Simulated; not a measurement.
# The complex V_Al-V_O in Al2O3 (R-3c) at charge −2, part 2 of 2

One charge state (−2) of a complex in Al2O3 (R-3c), run in a cell of 80 host atoms with 1 Al and 1 O taken out.

Plane-wave PAW DFT, PBEsol; relaxation and single points of a defect supercell at fixed charge in a uniform background.

So far: The starting structure; Relaxation, PBEsol.

### 3. Single point

Level of this step: plane-wave PAW DFT, PBEsol; single point of a charged defect supercell on the structure relaxed with PBEsol; PAW set soft_1.

The relaxed structure is kept and the sampling changed to a 2×2×2 shifted mesh. This run also reports how far each state near the gap is spread, and the spin density at the nuclei.

The sampling is now a 2×2×2 shifted mesh.

Contents of qm2_M1.point/input.yaml:

```yaml
crystal:
  checkpoint: "../qm2_M1.relax.run"
  host: checkpoint
total_charge: -2
basis:
  ecutwfc: 420
  xc_grid: 2
hamiltonian:
  xc: pbesol
  pseudopotentials: { kind: paw, paw: { folder: soft_1 }, xc_functional: pbe }
kpoints:
  mp_grid: { grid: [2, 2, 2], shift: [0.5, 0.5, 0.5] }
magnetization:
  spin_polarized: true
  initial_magnetization: 1
  spin_locking: { lock_magnetization: hard }
scf:
  occupations: { method: fermi_dirac, width: 0.01 }
  max_iter: 80
output:
  forces: true
  eigenvalues: true
  charged_corrections:
    epsilon: [3.29, 3.29, 3.26]
    static_epsilon: [9.66, 9.66, 11.75]
    defect_position: [0.525512, 0.35197, 0.449054]
  eigenstates: { localisation: true }
  populations: true
  efg: {}
  band_densities: [{ bands: [v1, v1] }, { bands: [c1, c1] }]
  write_density: true
  write_potential: true
  volumetric_format: npy
  elf: true
checkpoint:
  read: "../qm2_M1.relax.run"
  write: "../qm2_M1.point.run"
  compress: false
  write_wavefunctions: false
  write_every: 100000
```

On the command line:

```console
> dft run input.yaml --threads 4 --pin off --max-ram 7536MiB --backend cpu --events-out ev --progress --plain --runs-dir out
```

Numbers of over 12 decimals in the logs are rounded to 6 here.

What it wrote:

```text
[...]
crystal.checkpoint: the structure is that of <dir>, a `relax` run, at its step 6: its result, under pbesol at a charge of -2 e; 78 atoms read, 0 with a starting moment; crystal.structure_sha256 for this input is
[...]
Crystal: 78 atoms, lattice volume = 684.717 Å³
Basis set: ecut = 420 eV, 13355 PW (Γ), exchange–correlation on 144×144×144 points (8 copies of the dense FFT grid, shifted against one another)
Bands: 267, of which v1, the nominal top of the filled ones, is band 189 counted from 1 (188 counted from 0)
Symmetry: 1 space group operations
[...]
k-points: 4 of 8 (time reversal used)
[...]
Starting moments: Σ|m| = 1 μB on 78 of 78 sites; this step starts from the density that it was given
[...]
iter 1 solved again at ethr=3.01e-7 eV; its pass at ethr=3.10e-3 eV (dr2=1.13e-3 eV) is discarded
[...]
SCF iter   7: F=-42717.373903 eV  HF=-42717.373903 eV  |F-HF|=6.77e-10  |Δ(HF+E_count)|=   2.28e-8  Δρ=3.95e-7 (↑3.72e-7 ↓3.95e-7)  dr2=3.37e-9  dr2_m=8.00e-11  M=1.000 μB ∫|m|=1.028 μB  ethr=5.65e-12  ⟨swp⟩=8.1  Hψ=10671  notcnv=0
SCF 1 converged in 7 iterations: F = -42717.373903 eV  dr2 = 3.37e-9
[...]
SCF converged after 7 iterations
Stability checked in part: among states of this total moment the steps that led to this state did not find it unstable. No probe was made; neither looks for a lower state of another moment (fixed_total_moment; see scf.lower_state_search)
Magnetization: 1.0000 μB (189.0000 up, 188.0000 down)
Absolute magnetization: 1.0311 μB (∫|ρ↑−ρ↓|, with the PAW one-centre terms)
[...]
Per-site moments (μB) at R_I (Å): [(9.087219983726003e-5, 0.759680), (0.000195367, 0.763203), (0.000205367, 0.765679), [... 75 left out ...]
Free energy (F): -42717.373903 eV
[...]
Internal energy: -42717.373903 eV  (E = F + TS)
E sigma→0 (E₀):  -42717.373903 eV
Fermi energy:    10.919625 (↑ 11.928693, ↓ 9.782943) eV
[...]
--- Forces (eV/Å), atoms counted from 1 ---
  atom   1  Al     0.00346266     0.00019317     0.00381251
  atom   2  Al    -0.00591134    -0.00317439     0.00388044
  [... 12 atoms left out ...]
  atom  15  O     -0.01299899    -0.03350435    -0.00993852
  [... 1 atom left out ...]
  atom  17  O     -0.00824970     0.00601919     0.00447642
  [... 1 atom left out ...]
  atom  19  O     -0.01784194     0.01377624    -0.00955682
  [... 5 atoms left out ...]
  atom  25  O     -0.00531609     0.00207033    -0.00960896
  [... 14 atoms left out ...]
  atom  40  Al    -0.01256510    -0.05517632    -0.01818034
  [... 5 atoms left out ...]
  atom  46  O     -0.00412996    -0.00326070     0.00599403
  [... 1 atom left out ...]
  atom  48  O     -0.01413337     0.02445458    -0.00454520
  [... 2 atoms left out ...]
  atom  51  Al    -0.01017349     0.02490470     0.03449025
  atom  52  Al    -0.00869653     0.04399340    -0.03333030
  [... 8 atoms left out ...]
  atom  61  Al     0.00380987    -0.00935874     0.00089813
  [... 17 atoms left out ...]
  max |Σ_I F_I| component: 8.86e-6 eV/Å
--- PAW observables at the nuclei: V_zz in 10²¹ V/m², potentials from the cell's mean, atoms counted from 1 ---
  [... 28 lines on atoms farther from the defect left out ...]
  atom  15  O  V_zz =    -4.249178   η = 0.3578   by run symmetry: allowed
            electrostatic potential = -624.102390 V   contact ρ = 2145.017426 e/Å³   contact ρ_s (e/Å³): all electrons +0.316130, valence +0.348299
  [... 2 lines on atoms farther from the defect left out ...]
  atom  17  O  V_zz =    -5.698293   η = 0.6429   by run symmetry: allowed
[...]
atom  19  O  V_zz =    -5.001522   η = 0.6002   by run symmetry: allowed
[...]
atom  25  O  V_zz =    -4.976824   η = 0.6458   by run symmetry: allowed
[...]
atom  40  Al V_zz =    +1.522569   η = 0.3698   by run symmetry: allowed
[...]
atom  46  O  V_zz =    -5.177005   η = 0.4582   by run symmetry: allowed
[...]
atom  48  O  V_zz =    -3.369180   η = 0.6242   by run symmetry: allowed
[...]
atom  51  Al V_zz =    +2.250948   η = 0.7714   by run symmetry: allowed
[...]
atom  52  Al V_zz =    +1.040400   η = 0.3073   by run symmetry: allowed
[...]
atom  61  Al V_zz =    -1.642140   η = 0.8806   by run symmetry: allowed
[...]
F Makov-Payne    = n/a  (the rows are of the electrons' constant alone; dft place-levels tells what screens the charge)
[...]
--- Band table (eV; the first three rows and the last of 8) ---
[...]
[... further k-points left out ...]
--- Löwdin populations: 78 sites ---
  site symbol       q [e]    m [muB]
     0     Al      1.7591     0.0003
     1     Al      1.7635     0.0009
  [... 12 atoms left out ...]
    14      O      6.7740     0.0276
  [... 1 atom left out ...]
    16      O      6.8213     0.0090
  [... 1 atom left out ...]
    18      O      6.8335     0.0024
  [... 5 atoms left out ...]
    24      O      6.8323     0.0033
  [... 14 atoms left out ...]
    39     Al      1.9207     0.3289
  [... 5 atoms left out ...]
    45      O      6.8295     0.0071
  [... 1 atom left out ...]
    47      O      6.7811     0.0139
  [... 2 atoms left out ...]
    50     Al      1.7978     0.1373
    51     Al      1.8606     0.1883
  [... 8 atoms left out ...]
    60     Al      1.7471     0.0006
  [... 17 atoms left out ...]
  spilling = 0.008245 (of n_electrons = 377.000000)
--- Band densities, each state counted as filled ---
  window                                       electrons  max residual (eV)  cut levels
  bands: [v1, v1]                    1.000000 + 1.000000             1.8e-4           0
  bands: [c1, c1]                    1.000000 + 1.000000             1.7e-4           0
```

Run time: 4.5 min. Hardware: 4 threads of Arm Neoverse N1, shared host; peak memory 3.9 GiB.

In the SCF lines HF is the Harris–Foulkes energy and dr2 the Hartree energy of the density residual, in eV; the loop may stop once dr2 is under the threshold and the program's other checks hold. Hψ counts applications of the Hamiltonian.

Under PBEsol at a 2×2×2 shifted mesh the largest force component on this structure is 0.06 eV/Å.

From eigenstates.tsv, first k-point; energies on the run's zero. The participation number counts the atoms that a state is spread over, of 78; bands count from 0.

```csv
spin,band,energy (eV),occupation,participation,largest share on,share
down,182,7.027,1.00,29.0,O19,0.10
down,183,7.297,1.00,11.7,O17,0.17
down,184,7.498,1.00,6.3,O17,0.36
down,185,7.538,1.00,6.0,O46,0.37
down,186,7.662,1.00,5.2,O24,0.39
down,187,7.942,1.00,4.4,O19,0.33
down,188,11.621,0.00,9.0,Al40,0.24
down,189,13.747,0.00,72.3,Al40,0.03
down,190,14.932,0.00,55.4,Al51,0.07
down,191,15.285,0.00,12.7,Al40,0.21
down,192,15.671,0.00,30.0,Al52,0.11
up,183,7.285,1.00,11.8,O17,0.17
up,184,7.487,1.00,6.4,O17,0.36
up,185,7.528,1.00,6.5,O46,0.35
up,186,7.658,1.00,5.0,O24,0.40
up,187,7.936,1.00,4.4,O19,0.34
up,188,10.121,1.00,7.6,Al40,0.28
up,189,13.639,0.00,74.5,Al51,0.02
up,190,14.531,0.00,9.0,Al51,0.22
up,191,14.786,0.00,22.0,Al52,0.15
up,192,15.338,0.00,40.7,Al51,0.08
up,193,16.010,0.00,66.0,O63,0.03
```

Under PBEsol at the first k-point of a 2×2×2 shifted mesh, the highest filled state is spin up, spread over 8 of 78 atoms, and the lowest empty one, 1.50 eV above it, is spin down, spread over 9 of 78 atoms.

Löwdin populations of the atoms near the centre, and their excess over far atoms of the same element, which can also hold differences between inequivalent host sites (the log counts sites from 0):

```
atom  distance from the centre (Å)  electrons  excess
Al51                          2.24      1.798   0.034
 O17                          2.25      6.821   0.038
 O46                          2.30      6.829   0.046
 O25                          2.36      6.832   0.049
 O19                          2.37      6.834   0.050
Al40                          2.49      1.921   0.157
 O15                          2.69      6.774  -0.009
Al52                          2.74      1.861   0.097
```

The atoms' spheres hold 0.28 of the 1 μB, none over 0.04 μB.

Contact couplings A = (2/3) μ0 ge μB gN μN ρs / (2S h), for each element's most abundant magnetic isotope:

| atom | isotope | distance from the centre (Å) | contact spin density (e/Å³) | A (MHz) |
| --- | --- | --- | --- | --- |
| Al40 | 27Al | 2.49 | 2.17 | 374.4 |
| Al52 | 27Al | 2.74 | 0.741 | 128.1 |
| Al51 | 27Al | 2.24 | 0.467 | 80.7 |
| O56 | 17O | 3.48 | 0.599 | -53.8 |
| O78 | 17O | 3.28 | 0.526 | -47.3 |
| O15 | 17O | 2.69 | 0.316 | -28.4 |
| O45 | 17O | 3.59 | 0.225 | -20.2 |
| O63 | 17O | 2.95 | 0.199 | -17.9 |
| Al12 | 27Al | 5.25 | 0.0925 | 16.0 |
| O44 | 17O | 3.01 | 0.175 | -15.7 |

Spin density in the bc plane at fractional x = 0.526, through the centre, with atoms of O and Al within 0.45 Å of it.

Values in units of 1e-2 e/Å³, 13 rows by 16 columns, each cell a mean:
```
0.0 0.0 0.0 0.0 0.0 0.0 0.0 0.0 0.0 0.0 0.0 0.0 0.0 0.0 0.0 0.0
0.1 0.0 0.0 0.0 0.0 0.1 0.1 0.0 0.0 0.0 0.0 0.0 0.0 0.0 0.0 0.1
0.0 0.2 0.2 0.0 0.0 0.2 0.4 0.1 0.0 0.0 0.0 0.0 0.0 0.0 0.0 0.0
0.0 1.1 2.1 0.0 0.1 1.2 1.4 0.1 0.0 0.0 0.0 0.0 0.0 0.0 0.0 0.0
0.0 0.0 0.3 0.8 1.1 0.5 0.7 0.1 0.0 0.0 0.0 0.0 0.0 0.0 0.0 0.0
0.0 0.1 0.9 2.7 2.8 1.8 0.6 0.0 0.0 0.0 0.0 0.0 0.0 0.0 0.0 0.0
0.0 0.0 0.3 1.6 2.4 2.1 1.2 0.3 0.0 0.0 0.0 0.0 0.0 0.0 0.0 0.0
0.0 0.0 0.0 0.1 0.6 0.9 0.8 0.4 0.1 0.0 0.0 0.0 0.0 0.0 0.0 0.0
0.0 0.0 0.0 0.0 0.0 0.1 0.2 0.1 0.0 0.0 0.0 0.0 0.0 0.0 0.0 0.0
0.0 0.0 0.0 0.0 0.0 0.6 0.5 0.0 0.0 0.2 0.1 0.0 0.0 0.0 0.0 0.0
0.0 0.0 0.0 0.0 0.0 0.3 0.6 0.0 0.0 0.0 0.0 0.0 0.0 0.0 0.0 0.0
0.0 0.0 0.0 0.0 0.0 0.0 0.1 0.1 0.0 0.0 0.0 0.0 0.0 0.0 0.0 0.0
0.0 0.0 0.0 0.0 0.0 0.0 0.0 0.0 0.0 0.0 0.0 0.0 0.0 0.0 0.0 0.0
```
Columns run along b (10.3 Å), rows up along c (10.3 Å). Atoms in or near the plane, at fractional coordinates: O at (0.13, 0.28), O at (0.13, 0.77), O at (0.64, 0.26), O at (0.62, 0.78), Al at (0.08, 0.08), O at (0.37, 0.21), Al at (0.08, 0.57), O at (0.37, 0.72), Al at (0.56, 0.10), O at (0.88, 0.22), Al at (0.57, 0.57), O at (0.87, 0.72).

Valence density in the bc plane at fractional x = 0.526, through the centre, with atoms of O and Al within 0.45 Å of it. It is the smooth field of the valence electrons, not physical close to the nuclei.

Ten steps, logarithmic in the rise over the least value, from '0' (0.0 e/Å³) to '9' (7.4 e/Å³), each cell a mean:
```
00122223455321001122223454310
10111222234321111111222344321
22111111222222222111111222222
34432112333222345431122333222
46765323466432357763224565422
35787533579853247886334689742
34677643479985335676433589974
32355532247886423455422358875
32133322123565421233322224554
21112211101223321112223221233
11112211000001111122234432111
01222211000000011223234553200
01122221000000001122223454310
11112211000000000112222334321
22211111100000111111111222222
44432112221100134432112333222
46765323455311246764223566432
35787433578742236887434689753
34677533579975234787643589974
32355432358986423466542357875
32123322224665421234332224555
22112222222233321112222211233
11122233432111111222233432111
01223234554210011222234553210
```
Columns run along b (10.3 Å), rows up along c (10.3 Å). Atoms in or near the plane, at fractional coordinates: O at (0.13, 0.28), O at (0.13, 0.77), O at (0.64, 0.26), O at (0.62, 0.78), Al at (0.08, 0.08), O at (0.37, 0.21), Al at (0.08, 0.57), O at (0.37, 0.72), Al at (0.56, 0.10), O at (0.88, 0.22), Al at (0.57, 0.57), O at (0.87, 0.72).

ELF in the bc plane at fractional x = 0.526, through the centre, with atoms of O and Al within 0.45 Å of it. It is the smooth field of the valence electrons, not physical close to the nuclei.

Values, 13 rows by 16 columns, each cell a mean:
```
0.03 0.07 0.20 0.17 0.29 0.70 0.56 0.09 0.03 0.06 0.17 0.15 0.26 0.68 0.62 0.12
0.37 0.28 0.08 0.05 0.11 0.23 0.20 0.18 0.43 0.31 0.08 0.05 0.13 0.25 0.21 0.16
0.65 0.79 0.63 0.18 0.52 0.75 0.60 0.23 0.67 0.79 0.63 0.18 0.55 0.76 0.62 0.23
0.32 0.75 0.79 0.49 0.39 0.68 0.60 0.59 0.33 0.76 0.79 0.45 0.39 0.68 0.60 0.60
0.29 0.26 0.56 0.41 0.14 0.42 0.72 0.80 0.33 0.25 0.43 0.20 0.10 0.34 0.69 0.79
0.12 0.05 0.10 0.21 0.20 0.12 0.14 0.25 0.14 0.06 0.09 0.21 0.47 0.37 0.12 0.20
0.05 0.14 0.29 0.27 0.20 0.21 0.07 0.02 0.04 0.13 0.30 0.21 0.48 0.78 0.48 0.06
0.14 0.07 0.08 0.10 0.06 0.05 0.04 0.05 0.11 0.07 0.08 0.11 0.11 0.37 0.41 0.13
0.66 0.65 0.31 0.09 0.35 0.46 0.20 0.12 0.62 0.65 0.35 0.09 0.31 0.53 0.33 0.21
0.48 0.77 0.78 0.33 0.57 0.73 0.72 0.31 0.48 0.79 0.76 0.45 0.46 0.73 0.69 0.40
0.31 0.58 0.73 0.40 0.24 0.67 0.66 0.78 0.22 0.58 0.77 0.62 0.21 0.60 0.67 0.79
0.29 0.03 0.14 0.14 0.18 0.19 0.47 0.63 0.22 0.03 0.19 0.17 0.15 0.14 0.34 0.56
0.07 0.14 0.22 0.23 0.57 0.61 0.20 0.06 0.07 0.14 0.23 0.19 0.52 0.63 0.26 0.05
```
Columns run along b (10.3 Å), rows up along c (10.3 Å). Atoms in or near the plane, at fractional coordinates: O at (0.13, 0.28), O at (0.13, 0.77), O at (0.64, 0.26), O at (0.62, 0.78), Al at (0.08, 0.08), O at (0.37, 0.21), Al at (0.08, 0.57), O at (0.37, 0.72), Al at (0.56, 0.10), O at (0.88, 0.22), Al at (0.57, 0.57), O at (0.87, 0.72).

From the caveats of place-levels on the PBEsol run of this state at a 2×2×2 shifted mesh, each cut to its opening words:

- charge −2 (1 μB): it parts from the run at its places by a charge that spreads by about 1.8 Å along one vector (1.4 Å or more is wide), by its potential at epsilon [3.29, 3.29, [...]
- charge −2 (1 μB): its displacements don't fall off away from the defect: farther atoms stand 0.02 Å off the host's places

### 4. Results

```
charge                                                                 : −2
total moment                                                           : 1.00 μB, locked in the input
energy gained in the first finished relaxation of this state as set up : 4.15 eV, from the randomly displaced start
largest displacement from the ideal sites                              : 0.22 Å
atoms nearest to the centre                                            : Al 2.24, O 2.25, O 2.30, O 2.36, O 2.37, Al 2.49 Å
correction by place-levels, image charge and alignment (PBEsol)        : 1.69 eV
highest filled state at the first k-point                              : spin up, spread over 8 of 78 atoms
lowest empty state at the first k-point                                : 1.50 eV above it, spin down, spread over 9 of 78 atoms
largest contact hyperfine coupling                                     : 374 MHz (27Al, Al40)
```

**Reading.** At charge −2 the cell relaxes by 4.15 eV from its start (a figure that depends in part on that start) in its first finished relaxation; after the last one (PBEsol) atoms stand up to 0.22 Å from the ideal sites; at the first k-point the highest filled state is spread over 8 of 78 atoms and the lowest empty one lies 1.50 eV above it. place-levels (PBEsol) holds charge −2 at 1 μB, and puts (−1/−2) at 4.27 eV above the valence top, with a gap of 6.04 eV. The energy fell by 4.154 eV from the randomly displaced start; against the sites as typed, Al1 ends farthest off, by 0.22 Å, once the mean shift is taken out. Against a neutral run at the same places, place-levels reads the difference in charge as wide (1.82 Å where it is widest against the cell, wide from 1.36 Å); the carrier so read can be that of either run. Keep in mind: PBEsol makes the gap too small and tends to spread out bound carriers.

[Logs are printed without paths, hosts, clocks, repeated set-up lines and the standing remarks that a program may print on its own settings, such as how far it seeks lower states.]

[Hosts, paths, dates, database ids (printed as entryN), source tags and the programs' standing remarks are cut or masked in the printed files.]

[A defect's name tells the site on which it was built; relaxed atoms can leave that site.]

[For some hosts the program warned that the k-mesh of the response run may be too coarse for force constants and the static dielectric constant; such warnings are not shown here.]
